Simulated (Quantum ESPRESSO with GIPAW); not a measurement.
# 19F and 17O NMR of SbOF, calculated

Wanted: NMR shieldings for each site of SbOF.

Main program and level: Quantum ESPRESSO with GIPAW 8.0dev (patched build); DFT, PBEsol, plane-wave PAW (pslibrary 1.0.0 recipes), scalar-relativistic, GIPAW; a patched development version of the program.

### Step 1. Starting point

It takes space group Pnma (No. 62, orthorhombic). Conventional cell: a = 8.873 Å, b = 4.099 Å, c = 5.483 Å, α = 90.00°, β = 90.00°, γ = 90.00°. Sb has 1 F at 2.00 Å and 3 O at 2.03 to 2.16 Å nearest. Nearest to F lie 1 Sb at 2.00 Å. Nearest to O lie 3 Sb at 2.03 to 2.16 Å. Farther neighbours and most contacts between anions are not listed.

The cell is an entry of the Crystallography Open Database; it need not be the form that is stable at ambient conditions.

This structure had its atoms relaxed beforehand (DFT, PBEsol, plane-wave PAW (pslibrary 1.0.0 recipes), Quantum ESPRESSO with GIPAW), starting from the database entry, since shieldings follow bond lengths closely.

### Step 2. Self-consistent run

First the ground state. The response equations take the occupied wavefunctions as exact, so conv_thr is set much tighter than for an energy. No empty states are asked for: the response is solved without them. The mesh has a spacing of 0.24 Å⁻¹ at most. The PAW files were made with ld1.x from the pslibrary 1.0.0 recipes, with GIPAW reconstruction switched on (the recipe of F slightly mended, as the packaged one fails to give a sound file).

scf.in

```
&control
  calculation = 'scf'
  prefix = 'x'
  outdir = './tmp/'
  pseudo_dir = './'
/
&system
  ibrav = 0
  nat = 12
  ntyp = 3
  ecutwfc = 55
  ecutrho = 330
  nbnd = 36
/
&electrons
  conv_thr = 1.0d-10
  mixing_beta = 0.7
  electron_maxstep = 100
/
ATOMIC_SPECIES
  Sb 121.760 Sb.pbesol-n-kjpaw_psl.1.0.0-gipaw.UPF
  F 18.998 F.pbesol-n-kjpaw_psl.1.0.0-gipaw.UPF
  O 15.999 O.pbesol-n-kjpaw_psl.1.0.0-gipaw.UPF
CELL_PARAMETERS angstrom
  8.87300000 0.00000000 0.00000000
  0.00000000 4.09900000 0.00000000
  0.00000000 0.00000000 5.48300000
ATOMIC_POSITIONS crystal
  Sb 0.93062767 0.75000000 0.78187267
  Sb 0.56937233 0.25000000 0.28187267
  Sb 0.43062767 0.75000000 0.71812733
  Sb 0.06937233 0.25000000 0.21812733
  F 0.72791382 0.75000000 0.94065045
  F 0.77208618 0.25000000 0.44065045
  F 0.22791382 0.75000000 0.55934955
  F 0.27208618 0.25000000 0.05934955
  O 0.94671352 0.25000000 0.90610829
  O 0.55328648 0.75000000 0.40610829
  O 0.44671352 0.25000000 0.59389171
  O 0.05328648 0.75000000 0.09389171
K_POINTS automatic
  3 7 5 1 1 1
```

The run is started by

```
mpirun -np 4 pw.x -nk 4 -in scf.in > scf.out
```

What it wrote:

```text
[...]
as large as its charge; the limit is 4.5
     Functions over the limit replaced by smooth ones with the moment of the charge, as mend_augmentation asks: 1
     This moves results (see INPUT_PW). Waves and levels in the save fit builds from 8.0dev_s219 on
     using ibrav=0 with symmetry is DISCOURAGED, use correct ibrav instead

     bravais-lattice index     =            0
     lattice parameter (alat)  =      16.7675  a.u.
     unit-cell volume          =    1345.7465 (a.u.)^3
     number of atoms/cell      =           12
     number of atomic types    =            3
     number of electrons       =        72.00
     number of Kohn-Sham states=           36
     kinetic-energy cutoff     =      55.0000  Ry
     charge density cutoff     =     330.0000  Ry
     scf convergence threshold =      1.0E-10
     mixing beta               =       0.7000
     number of iterations used =            8  plain     mixing
     Exchange-correlation= SLA-PW-PSX-PSC
                           (   1   4  10   8   0   0   0)
[...]
Sb                5.00   121.76000     Sb( 1.00)
     F                 7.00    18.99800     F ( 1.00)
     O                 6.00    15.99900     O ( 1.00)

      8 Sym. Ops., with inversion, found ( 6 have fractional translation)
[...]
number of k points=    24
[...]
Dense  grid:   136195 G-vectors     FFT dimensions: ( 100,  48,  60)

     Smooth grid:    74191 G-vectors     FFT dimensions: (  80,  40,  50)

     Initial potential from superposition of free atoms

     starting charge      71.9977, renormalised to      72.0000
     Starting wfcs are   48 randomized atomic wfcs

     Self-consistent Calculation

     iteration #  1     ecut=    55.00 Ry     beta= 0.70
     Davidson diagonalization with overlap
     ethr =  1.00E-02,  avg # of iterations =  2.0

     total energy              =   -1766.20056132 Ry
     estimated scf accuracy    <       2.97715407 Ry

     iteration #  2     ecut=    55.00 Ry     beta= 0.70
     Davidson diagonalization with overlap
     ethr =  4.13E-03,  avg # of iterations =  6.2

     total energy              =   -1767.28606237 Ry
     estimated scf accuracy    <       4.45980292 Ry

     iteration #  3     ecut=    55.00 Ry     beta= 0.70
     Davidson diagonalization with overlap
     ethr =  4.13E-03,  avg # of iterations =  2.0

     total energy              =   -1767.41816326 Ry
     estimated scf accuracy    <       0.90408306 Ry

[...]
total energy              =   -1768.00467628 Ry
[...]
iteration # 27     ecut=    55.00 Ry     beta= 0.70
     Davidson diagonalization with overlap
     ethr =  3.44E-12,  avg # of iterations =  1.9

     total energy              =   -1768.00467628 Ry
     estimated scf accuracy    <          1.3E-09 Ry

     iteration # 28     ecut=    55.00 Ry     beta= 0.70
     Davidson diagonalization with overlap
     ethr =  1.84E-12,  avg # of iterations =  5.0

     End of self-consistent calculation
     [one-electron energies left out]

!    total energy              =   -1768.00467628 Ry
     total all-electron energy =    -53227.611456 Ry
     estimated scf accuracy    <          5.7E-11 Ry

     The total energy is the sum of the following terms:
     one-electron contribution =    -178.71611409 Ry
     hartree contribution      =     133.86333453 Ry
     xc contribution           =    -115.86025853 Ry
     ewald contribution        =    -236.93411372 Ry
     one-center paw contrib.   =   -1370.35752446 Ry

     convergence has been achieved in  28 iterations
[...]
JOB DONE.
```

Elapsed: 2.9 min, on 4 MPI ranks of Arm Neoverse V2, shared host; peak memory 1.2 GiB.

It converged in 28 cycles to an estimated accuracy of 6e-11 Ry, on 24 irreducible k-points.

### Step 3. Shieldings

The job finds the current that a weak uniform field induces (applied as a long wave, q_gipaw) and the field that this current makes at each nucleus. On atoms with p or d valence electrons much of the paramagnetic part arises close to the nucleus, where the PAW partial waves rebuild the true states. pawproj makes the reconstruction use the PAW data sets' own projectors.

nmr.in

```
&inputgipaw
  job = 'nmr'
  prefix = 'x'
  tmp_dir = './tmp/'
  restart_mode = 'from_scratch'
  verbosity = 'low'
  q_gipaw = 0.01
  spline_ps = .true.
  conv_threshold = 1.0d-11
  use_nmr_macroscopic_shape = .false.
  pawproj(1) = .true.
  pawproj(2) = .true.
  pawproj(3) = .true.
/
```

The run is started by

```
mpirun -np 4 gipaw.x -in nmr.in > nmr.out
```

What it wrote:

```text
[banner, memory and clock lines left out]
[a note of our patched build left out]

     Parallelizing q-star over 1 images

     IMPORTANT: XC functional enforced from input :
     Exchange-correlation= PBESOL
                           (   1   4  10   8   0   0   0)
     Any further DFT definition will be discarded
     Please, verify this is what you really want

     In Sb.pbesol-n-kjpaw_psl.1.0.0-gipaw.UPF the largest augmentation function (projectors 2 and 5, L = 2) is 10.5 times
     as large as its charge; the limit is 4.5
     Functions over the limit replaced by smooth ones with the moment of the charge, as in the saved run: 1

[...]
alpha_pv=     44.9237 eV

     spline_ps is .false., expect some extrapolation errors

     q-space interpolation up to    66.00 Rydberg

     GIPAW job: nmr
     NMR macroscopic correction: no
[...]
Computing the magnetic susceptibility     isolve=0    ethr=  0.1000E-10
     Starting from scratch
     k-point #    1 of    24      pool #  1    cpu time:       1.3
[...]
End of magnetic susceptibility calculation

     f-sum rule (1st term):
           -66.9508          0.0000          0.0000
             0.0000        -66.8574          0.0000
             0.0000          0.0000        -66.8791

     f-sum rule (2nd term):
            -2.2726          0.0000          0.0000
             0.0000         -2.3751          0.0000
             0.0000          0.0000         -2.3449

     f-sum rule (should be   -69.2123):
           -69.2234          0.0000          0.0000
             0.0000        -69.2325          0.0000
             0.0000          0.0000        -69.2240

[... susceptibilities left out ...]
     Contributions to the NMR chemical shifts: -------------------------------

     Macroscopic shape contribution in ppm:                    0.00
             0.0000          0.0000          0.0000
             0.0000          0.0000          0.0000
             0.0000          0.0000          0.0000

     Core contribution in ppm:

     Atom  1  Sb  pos: (  0.930628  0.346472  0.483152)  core sigma:        5410.39
     Atom  2  Sb  pos: (  0.569372  0.115491  0.174181)  core sigma:        5410.39
     Atom  3  Sb  pos: (  0.430628  0.346472  0.443761)  core sigma:        5410.39
     Atom  4  Sb  pos: (  0.069372  0.115491  0.134790)  core sigma:        5410.39
     Atom  5  F   pos: (  0.727914  0.346472  0.581267)  core sigma:         305.83
     Atom  6  F   pos: (  0.772086  0.115491  0.272296)  core sigma:         305.83
     Atom  7  F   pos: (  0.227914  0.346472  0.345646)  core sigma:         305.83
     Atom  8  F   pos: (  0.272086  0.115491  0.036675)  core sigma:         305.83
     Atom  9  O   pos: (  0.946714  0.115491  0.559922)  core sigma:         270.50
     Atom 10  O   pos: (  0.553286  0.346472  0.250951)  core sigma:         270.50
     Atom 11  O   pos: (  0.446714  0.115491  0.366991)  core sigma:         270.50
     Atom 12  O   pos: (  0.053286  0.346472  0.058020)  core sigma:         270.50

     Bare contribution in ppm:

     Atom  1  Sb  pos: (  0.930628  0.346472  0.483152)  bare sigma:         -10.95
[...]
Atom  2  Sb  pos: (  0.569372  0.115491  0.174181)  bare sigma:         -10.95
[...]
Atom  3  Sb  pos: (  0.430628  0.346472  0.443761)  bare sigma:         -10.95
[...]
Atom  4  Sb  pos: (  0.069372  0.115491  0.134790)  bare sigma:         -10.95
[...]
Atom  5  F   pos: (  0.727914  0.346472  0.581267)  bare sigma:          72.86
[...]
Atom  6  F   pos: (  0.772086  0.115491  0.272296)  bare sigma:          72.86
[...]
Atom  7  F   pos: (  0.227914  0.346472  0.345646)  bare sigma:          72.86
[...]
Atom  8  F   pos: (  0.272086  0.115491  0.036675)  bare sigma:          72.86
[...]
Atom  9  O   pos: (  0.946714  0.115491  0.559922)  bare sigma:         -12.76
[...]
Atom 10  O   pos: (  0.553286  0.346472  0.250951)  bare sigma:         -12.76
[...]
Atom 11  O   pos: (  0.446714  0.115491  0.366991)  bare sigma:         -12.76
[...]
Atom 12  O   pos: (  0.053286  0.346472  0.058020)  bare sigma:         -12.76
[...]
Diamagnetic contribution in ppm:

     Atom  1  Sb  pos: (  0.930628  0.346472  0.483152)  dia sigma:          -5.70
[...]
Atom  2  Sb  pos: (  0.569372  0.115491  0.174181)  dia sigma:          -5.70
[...]
Atom  3  Sb  pos: (  0.430628  0.346472  0.443761)  dia sigma:          -5.70
[...]
Atom  4  Sb  pos: (  0.069372  0.115491  0.134790)  dia sigma:          -5.70
[...]
Atom  5  F   pos: (  0.727914  0.346472  0.581267)  dia sigma:          42.63
[...]
Atom  6  F   pos: (  0.772086  0.115491  0.272296)  dia sigma:          42.63
[...]
Atom  7  F   pos: (  0.227914  0.346472  0.345646)  dia sigma:          42.63
[...]
Atom  8  F   pos: (  0.272086  0.115491  0.036675)  dia sigma:          42.63
[...]
Atom 11  O   pos: (  0.446714  0.115491  0.366991)  dia sigma:          17.17
[...]
Atom 12  O   pos: (  0.053286  0.346472  0.058020)  dia sigma:          17.17
[...]
Paramagnetic contribution in ppm:

     Atom  1  Sb  pos: (  0.930628  0.346472  0.483152)  para sigma:       -3693.09
[...]
Atom  2  Sb  pos: (  0.569372  0.115491  0.174181)  para sigma:       -3693.09
[...]
Atom  3  Sb  pos: (  0.430628  0.346472  0.443761)  para sigma:       -3693.09
[...]
Atom  4  Sb  pos: (  0.069372  0.115491  0.134790)  para sigma:       -3693.09
[...]
Atom  5  F   pos: (  0.727914  0.346472  0.581267)  para sigma:          99.47
[...]
Atom  6  F   pos: (  0.772086  0.115491  0.272296)  para sigma:          99.47
[...]
Atom  7  F   pos: (  0.227914  0.346472  0.345646)  para sigma:          99.47
[...]
Atom  8  F   pos: (  0.272086  0.115491  0.036675)  para sigma:          99.47
[...]
Atom  9  O   pos: (  0.946714  0.115491  0.559922)  para sigma:         -91.39
[...]
Atom 10  O   pos: (  0.553286  0.346472  0.250951)  para sigma:         -91.39
[...]
Atom 11  O   pos: (  0.446714  0.115491  0.366991)  para sigma:         -91.39
[...]
Atom 12  O   pos: (  0.053286  0.346472  0.058020)  para sigma:         -91.39
[...]
Paramagnetic US occ-occ contribution in ppm:

     Atom  1  Sb  pos: (  0.930628  0.346472  0.483152)  para_oo sigma:          -7.28
[...]
Atom  2  Sb  pos: (  0.569372  0.115491  0.174181)  para_oo sigma:          -7.28
[...]
Atom  3  Sb  pos: (  0.430628  0.346472  0.443761)  para_oo sigma:          -7.28
[...]
Atom  4  Sb  pos: (  0.069372  0.115491  0.134790)  para_oo sigma:          -7.28
[...]
Atom  5  F   pos: (  0.727914  0.346472  0.581267)  para_oo sigma:          -1.99
[...]
Atom  6  F   pos: (  0.772086  0.115491  0.272296)  para_oo sigma:          -1.99
[...]
Atom  7  F   pos: (  0.227914  0.346472  0.345646)  para_oo sigma:          -1.99
[...]
Atom  8  F   pos: (  0.272086  0.115491  0.036675)  para_oo sigma:          -1.99
[...]
Atom  9  O   pos: (  0.946714  0.115491  0.559922)  para_oo sigma:          -2.71
[...]
Atom 10  O   pos: (  0.553286  0.346472  0.250951)  para_oo sigma:          -2.71
[...]
Atom 11  O   pos: (  0.446714  0.115491  0.366991)  para_oo sigma:          -2.71
[...]
Atom 12  O   pos: (  0.053286  0.346472  0.058020)  para_oo sigma:          -2.71
[...]
Paramagnetic US L_R Q_R contribution in ppm:

     Atom  1  Sb  pos: (  0.930628  0.346472  0.483152)  para_lq sigma:         589.74
[...]
Atom  2  Sb  pos: (  0.569372  0.115491  0.174181)  para_lq sigma:         589.74
[...]
Atom  3  Sb  pos: (  0.430628  0.346472  0.443761)  para_lq sigma:         589.74
[...]
Atom  4  Sb  pos: (  0.069372  0.115491  0.134790)  para_lq sigma:         589.74
[...]
Atom  5  F   pos: (  0.727914  0.346472  0.581267)  para_lq sigma:        -326.81
[...]
Atom  6  F   pos: (  0.772086  0.115491  0.272296)  para_lq sigma:        -326.81
[...]
Atom  7  F   pos: (  0.227914  0.346472  0.345646)  para_lq sigma:        -326.81
[...]
Atom  8  F   pos: (  0.272086  0.115491  0.036675)  para_lq sigma:        -326.81
[...]
Atom  9  O   pos: (  0.946714  0.115491  0.559922)  para_lq sigma:        -215.58
[...]
Atom 10  O   pos: (  0.553286  0.346472  0.250951)  para_lq sigma:        -215.58
[...]
Atom 11  O   pos: (  0.446714  0.115491  0.366991)  para_lq sigma:        -215.58
[...]
Atom 12  O   pos: (  0.053286  0.346472  0.058020)  para_lq sigma:        -215.58
[...]
Total NMR chemical shifts in ppm: ---------------------------------------
     (adopting the Simpson convention for anisotropy and asymmetry)-----------

     Atom  1  Sb  pos: (  0.930628  0.346472  0.483152)  Total sigma:        2283.11
          2307.5228          0.0000       -108.0738
            -0.0000       1735.2664         -0.0000
           -87.0953          0.0000       2806.5283

     Sb      1    anisotropy:   -821.76    eta:    0.9781
[...]
Atom  2  Sb  pos: (  0.569372  0.115491  0.174181)  Total sigma:        2283.11
[... its tensor is left out ...]
     Atom  3  Sb  pos: (  0.430628  0.346472  0.443761)  Total sigma:        2283.11
[... its tensor is left out ...]
     Atom  4  Sb  pos: (  0.069372  0.115491  0.134790)  Total sigma:        2283.11
[... its tensor is left out ...]
     Atom  5  F   pos: (  0.727914  0.346472  0.581267)  Total sigma:         191.98
           241.9344          0.0000        -78.7671
            -0.0000        161.9039         -0.0000
           -68.6849          0.0000        172.1079

     F       5    anisotropy:    144.92    eta:    0.3774
[...]
Atom  6  F   pos: (  0.772086  0.115491  0.272296)  Total sigma:         191.98
[... its tensor is left out ...]
     Atom  7  F   pos: (  0.227914  0.346472  0.345646)  Total sigma:         191.98
[... its tensor is left out ...]
     Atom  8  F   pos: (  0.272086  0.115491  0.036675)  Total sigma:         191.98
[... its tensor is left out ...]
     Atom  9  O   pos: (  0.946714  0.115491  0.559922)  Total sigma:         -34.76
           -76.9426         -0.0000         37.6847
             0.0000         12.9726          0.0000
            33.7341         -0.0000        -40.3059

     O       9    anisotropy:    -96.00    eta:    0.4916
[...]
Atom 10  O   pos: (  0.553286  0.346472  0.250951)  Total sigma:         -34.76
[... its tensor is left out ...]
     Atom 11  O   pos: (  0.446714  0.115491  0.366991)  Total sigma:         -34.76
[... its tensor is left out ...]
     Atom 12  O   pos: (  0.053286  0.346472  0.058020)  Total sigma:         -34.76
[... its tensor is left out ...]
```

The job ended after 22 min (4 MPI ranks; peak memory 0.65 GiB).

The f-sum rule is met to 0.020 of 69.2 (0.03 %). Converged shieldings require that this miss be small, but a small miss does not prove them. This build smooths some augmentation functions of the files as it reads them, which, it says, moves results; by how much was not measured here.

From the symmetric part of each tensor, with principal values σ11 ≤ σ22 ≤ σ33: σ_iso is their mean, the span is σ33 − σ11 and the skew 3(σ_iso − σ22)/span. (gipaw.x prints an anisotropy in another convention.)

```
site  atom no.  atoms in cell  σ_iso (ppm)  span (ppm)   skew
  Sb         1              4         2283        1090  -0.02
   F         5              4        192.0       163.1   0.55
   O         9              4        -34.8       111.7  -0.44
```

The macroscopic shape term is switched off. For a spherical sample the valence susceptibility of this run would add about 5 ppm to every site, a rough estimate, since the susceptibility converges slowly and lacks part of the PAW terms. Differences within the crystal don't depend on it, but shieldings of different compounds can't be compared to better than a few ppm without it.

In this run the largest span among the lighter atoms is that of F (site symmetry m), with principal values 125.4, 161.9 and 288.6 ppm. On F the most shielded direction lies 7° off its short bond to Sb: a field along the bond can't mix the bonding orbital with those across it, so the paramagnetic term is smallest there.

17O and 121Sb also have a quadrupolar coupling here. It is not given: on PAW files the efg job of this gipaw.x leaves out the augmentation charge of neighbouring atoms and can miss by tens of per cent.

### Step 4. NMR parameters by site

Covalently bonded atoms count as neighbours within 1.18 times the sum of their radii. Otherwise a cation's neighbours lie within 1.2 times its shortest bond (1.3 for large cations, each anion's radius taken off where they differ), and an anion's are the cations that count it.

```
site  atom no.  atoms in cell  surroundings     bonds (Å)  σ_iso (ppm)
  Sb         1              4         SbFO3  2.00 to 2.16         2283
   F         5              4   bound to Sb         1.998        192.0
   O         9              4  bound to Sb3  2.03 to 2.16        -34.8
```

Simulated spectrum: 19F MAS at 60 kHz, 7.05 T (282.5 MHz), lines broadened by 2 ppm; the axis counts ppm from the isotropic position of F, as −Δσ; rigid lattice, with dipolar and J couplings left out. Lines over 1.5 % of the strongest (ppm: area): 212.4: 0.02, 0.0: 1.00. Spinning sidebands lie 212.4 ppm apart.

### Step 5. What came out

```
19F shielding without shape term   : 192.0 ppm
17O shielding without shape term   : -34.8 ppm
121Sb shielding without shape term : 2283 ppm
```

19F has one site (bound to Sb), with isotropic shielding 192.0 ppm (shape term left out). A shift needs a reference, δ = σ_ref − σ, fixed on measured compounds; for 19F of this kind at this level too few were at hand, or they scattered too widely about a line, so none is given. No sound run at another cutoff or mesh is at hand, so convergence rests on the f-sum rule and on experience with these files. Spin-orbit coupling is missing, which matters for Sb and for the light atoms bound to such centres. The scalar-relativistic files are used with non-relativistic response operators, which weighs most on the heavy atoms' own shieldings. This build of gipaw.x prints that it is not audited and that its numbers are no references by themselves. It also reports spline_ps as false although the input sets it; why was not traced.

[Banner, clock, file and message-heading lines were taken out of the pw.x and gipaw.x logs.]

[Logs are printed without paths, hosts, clocks, repeated set-up lines and the standing remarks that a program may print on its own settings, such as how far it seeks lower states.]

[Hosts, paths, dates, database ids (printed as entryN), source tags and the programs' standing remarks are cut or masked in the printed files.]

[Where no reference line passes its bar on scatter, no shift is given, so a measured shift of this compound may stand uncompared.]
